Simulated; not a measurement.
# The (100) face of PbO2 (slab Pb5O12): surface electronic structure, part 3 of 3

Wanted: the bands by layer, the work function or ionisation potential, and valence spectra of the (100) face of PbO2 (slab Pb5O12). Spin–orbit coupling is left out of the bands unless a step names it.

DFT, PBEsol, plane-wave PAW, default files, scalar-relativistic.

So far, work function, upper face (eV): step 2 (layer-resolved bands, DOS and potential) 8.70.

## Step 4: Maps in the surface zone

Analysers record intensity over the zone at fixed energy, so the same weights are taken on a square grid of wave vectors.

File input.yaml:

```yaml
crystal:
  lattice:
    - [3.8211937318, 0.0, 0.0]
    - [-3.8211937318, 3.8211937318, 0.0]
    - [0.0, 0.0, 27.50996]
  atoms:
    - { symbol: O, position: [0.5, 0.5, 0.7367191472] }
    - { symbol: O, position: [0.5, 1.0, 0.7367191472] }
    - { symbol: Pb, position: [1.0, 0.5, 0.6963320146] }
    - { symbol: O, position: [0.5, 1.0, 0.6438045381] }
    - { symbol: O, position: [0.5, 0.5, 0.6438045381] }
    - { symbol: Pb, position: [1.0, 1.0, 0.5978199206] }
    - { symbol: O, position: [0.5, 0.5, 0.549109341] }
    - { symbol: O, position: [0.5, 1.0, 0.549109341] }
    - { symbol: Pb, position: [1.0, 0.5, 0.5] }
    - { symbol: O, position: [0.5, 1.0, 0.450890659] }
    - { symbol: O, position: [0.5, 0.5, 0.450890659] }
    - { symbol: Pb, position: [1.0, 1.0, 0.4021800794] }
    - { symbol: O, position: [0.5, 0.5, 0.3561954619] }
    - { symbol: O, position: [0.5, 1.0, 0.3561954619] }
    - { symbol: Pb, position: [1.0, 0.5, 0.3036679854] }
    - { symbol: O, position: [0.5, 1.0, 0.2632808528] }
    - { symbol: O, position: [0.5, 0.5, 0.2632808528] }
kpoints:
  mp_grid: { grid: [14, 14, 1] }
scf:
  occupations: { method: fermi_dirac, width: 0.05 }
  n_extra_bands: 14
hamiltonian:
  xc: pbesol
  pseudopotentials: { kind: paw }
output:
  forces: true
  write_potential: true
  volumetric_format: []
  eigenstates:
    kpoints:
      - [0.1230306, 0.0, 0.0]
      - [0.2326518, -0.1096212, 0.0]
      - [0.3422729, -0.2192424, 0.0]
      - [0.4518941, -0.3288635, 0.0]
      - [-0.4384847, -0.4384847, 0.0]
      - [-0.3288635, 0.4518941, 0.0]
      # [... 37 more points ...]
      - [0.0, -0.1096212, 0.0]
      - [0.0, 0.0, 0.0]
    e_range: [-3.0, 1.5]
    unfold:
      supercell_matrix: [[1, 0, 0], [0, 1, 0], [0, 0, 1]]
      layers:
        axis: 3
        edges: [0.117879, 0.329931, 0.433348, 0.566652, 0.670067, 0.88212]
```

Command:

```console
$ dft run input.yaml --threads 8 --pin off --max-ram 20480MiB --backend cpu --events-out ev --progress --plain --runs-dir out
```

Numbers of over 12 decimals in the logs are rounded to 6 here.

The program printed:

```text
[...]
Crystal: 17 atoms, lattice volume = 401.687 Å³
Basis set: ecut = 420 eV, 7819 PW (Γ), exchange–correlation on 54×80×384 points (8 copies of the dense FFT grid, shifted against one another)
Bands: 85, of which v1, the nominal top of the filled ones, is band 71 counted from 1 (70 counted from 0)
Symmetry: 16 space group operations
[...]
k-points: 36 of 196
[...]
SCF iter   1: F=—  HF=-65479.439658 eV  |F-HF|=—  |Δ(HF+E_count)|=         —  Δρ=1.70e-2  dr2=2.04e0  ethr=1.77e-3  ⟨swp⟩=8.5  Hψ=15211  notcnv=0  defer=101
[...]
SCF iter  12: F=-65479.247406 eV  HF=-65479.247406 eV  |F-HF|=2.91e-8  |Δ(HF+E_count)|=   1.93e-7  Δρ=1.33e-6  dr2=1.31e-8  ethr=7.04e-11  ⟨swp⟩=25.4  Hψ=31691  notcnv=0
SCF 1 converged in 12 iterations: F = -65479.247406 eV  dr2 = 1.31e-8
[...]
NSCF: frozen V_eff on 45 k-points
[...]
SCF converged after 12 iterations
Free energy (F): -65479.247406 eV
[...]
Internal energy: -65479.099345 eV  (E = F + TS)
E sigma→0 (E₀):  -65479.173376 eV
Entropy (-TS):   -0.148061 eV (-8.709 meV/atom)
Fermi energy:    0.645618 eV
[...]
--- Forces (eV/Å), atoms counted from 1 ---
  atom   1  O     -0.00000000     0.00000000     0.00455510
  atom   2  O      0.00000000     0.00000000     0.00455510
  atom   3  Pb     0.00000000     0.00000000    -0.00466536
  atom   4  O      0.00000000     0.00000000     0.00041256
  atom   5  O      0.00000000     0.00000000     0.00041256
  atom   6  Pb     0.00000000     0.00000000     0.00621659
  atom   7  O      0.00000000     0.00000000    -0.33015451
  atom   8  O      0.00000000     0.00000000    -0.33015451
  atom   9  Pb     0.00000000     0.00000000     0.00000000
  atom  10  O      0.00000000     0.00000000     0.33015451
  atom  11  O      0.00000000     0.00000000     0.33015451
  atom  12  Pb     0.00000000     0.00000000    -0.00621659
  atom  13  O      0.00000000     0.00000000    -0.00041256
  atom  14  O      0.00000000     0.00000000    -0.00041256
  atom  15  Pb     0.00000000     0.00000000     0.00466536
  atom  16  O      0.00000000    -0.00000000    -0.00455510
  atom  17  O     -0.00000000     0.00000000    -0.00455510
  max |Σ_I F_I| component: 1.60e-16 eV/Å
--- Band table (eV; the first three rows and the last of 36) ---
  k-point 0: bands = [... 67 lower, 0.4516, 0.7050, 0.7050, 0.7127, 0.7127, 0.7191, 0.7659, 1.1017, ... 10 higher]
  k-point 1: bands = [... 67 lower, 0.6009, 0.6140, 0.6216, 0.6783, 0.6860, 0.7102, 0.7628, 1.2852, ... 10 higher]
  k-point 2: bands = [... 67 lower, 0.3730, 0.3869, 0.6010, 0.6081, 0.6790, 0.7448, 1.0228, 1.6943, ... 10 higher]
  k-point 35: bands = [... 67 lower, 0.6392, 0.6392, 0.7002, 0.7080, 1.2961, 1.2961, 2.3837, 2.7726, ... 10 higher]
```

Run time: 21 s. Hardware: 8 threads of AMD EPYC 7B13 (Zen 3), shared host; peak memory 2.3 GiB.

A(k, E = +0.00 eV), top over kx and ky. Zero: Fermi level; centre [0, 0, 0]; axes [1, 0, 0], [0, 1, 0].

Ten even steps from '0' (0.90 eV⁻¹) to '9' (3.75 eV⁻¹):
```
55411455855411455
52233235353233225
42122133133122124
13244241014244231
13244241014244231
42122133133122124
53344335453344335
55311355855311355
83100148984100138
55311355855311355
53344335453344335
42122133133122124
13244241014244231
13244241014244231
42122133133122124
52233235353233225
55411455855411455
```
Columns: kx (Å⁻¹) from -1.44 to 1.44; rows upwards: ky (Å⁻¹) from -1.44 to 1.44.

A(k, E = -0.50 eV), top over kx and ky. Zero: Fermi level; centre [0, 0, 0]; axes [1, 0, 0], [0, 1, 0].

Values in eV⁻¹, 12 rows by 16 columns, each cell a mean:
```
1.92 1.30 1.52 1.93 1.74 1.35 1.60 1.88 1.88 1.60 1.35 1.74 1.93 1.52 1.30 1.92
1.40 1.36 1.96 1.80 1.85 1.69 1.35 1.96 1.96 1.35 1.69 1.85 1.80 1.96 1.36 1.40
1.87 1.87 1.72 1.43 1.57 1.85 1.89 2.13 2.13 1.89 1.85 1.57 1.43 1.72 1.87 1.87
1.66 1.68 1.95 1.60 1.75 1.87 1.65 2.04 2.04 1.65 1.87 1.75 1.60 1.95 1.68 1.66
1.42 1.23 1.65 1.84 1.74 1.41 1.31 1.95 1.95 1.31 1.41 1.74 1.84 1.65 1.23 1.42
1.97 1.80 1.92 2.14 2.03 1.82 1.86 1.63 1.63 1.86 1.82 2.03 2.14 1.92 1.80 1.97
1.97 1.80 1.92 2.14 2.03 1.82 1.86 1.63 1.63 1.86 1.82 2.03 2.14 1.92 1.80 1.97
1.42 1.23 1.65 1.84 1.74 1.41 1.31 1.95 1.95 1.31 1.41 1.74 1.84 1.65 1.23 1.42
1.66 1.68 1.95 1.60 1.75 1.87 1.65 2.04 2.04 1.65 1.87 1.75 1.60 1.95 1.68 1.66
1.87 1.87 1.72 1.43 1.57 1.85 1.89 2.13 2.13 1.89 1.85 1.57 1.43 1.72 1.87 1.87
1.40 1.36 1.96 1.80 1.85 1.69 1.35 1.96 1.96 1.35 1.69 1.85 1.80 1.96 1.36 1.40
1.92 1.30 1.52 1.93 1.74 1.35 1.60 1.88 1.88 1.60 1.35 1.74 1.93 1.52 1.30 1.92
```
Columns: kx (Å⁻¹) from -1.44 to 1.44; rows upwards: ky (Å⁻¹) from -1.44 to 1.44.

In the map at +0.00 eV the intensity peaks 0.00 Å⁻¹ from the map's centre (the map runs past the first zone), and 97 % of the points pass 30 % of that peak; the grid step of 0.18 Å⁻¹ is coarse against sharp contours.

## Step 5: What came out

- work function: 8.70 eV

**Reading.** The Fermi level of the (100) face of PbO2 (slab Pb5O12) lies 8.70 eV below the vacuum. Only the strongest levels a point were stored, too few to count surface states. At 21.2 eV the valence spectrum has its highest listed peaks within 10.8 eV at 0.5 eV (O 2p) and 2.8 eV (O 2p). At 1486.7 eV the valence spectrum has its highest listed peaks within 13 eV at 0.8 eV (O 2p) and 2.8 eV (mixed, O 2p leading), and the deeper Pb 5d line at 15.3 eV is higher still (without the spin–orbit splitting that a measurement shows). The shell named is the one with most of the intensity, cross sections included, not always the one with most states there. The structure comes from a computed Materials Project entry, not from a measurement. Semilocal functionals put filled localised shells such as Pb 5d too near the top of the filled states. Spin–orbit coupling is left out, which matters for the heavy atoms here. The slab's own atoms span 13.0 Å, so bulk bands appear as a few quantum-well levels, and states of the two faces can mix.

[Logs are printed without paths, hosts, clocks, repeated set-up lines and the standing remarks that a program may print on its own settings, such as how far it seeks lower states.]

[Hosts, paths, dates, database ids (printed as entryN), source tags and the programs' standing remarks are cut or masked in the printed files.]

[Maps of the electrostatic potential energy from the program leave out the sawtooth potential of an applied field or a dipole correction, so their vacuum need not be flat; work functions include it.]
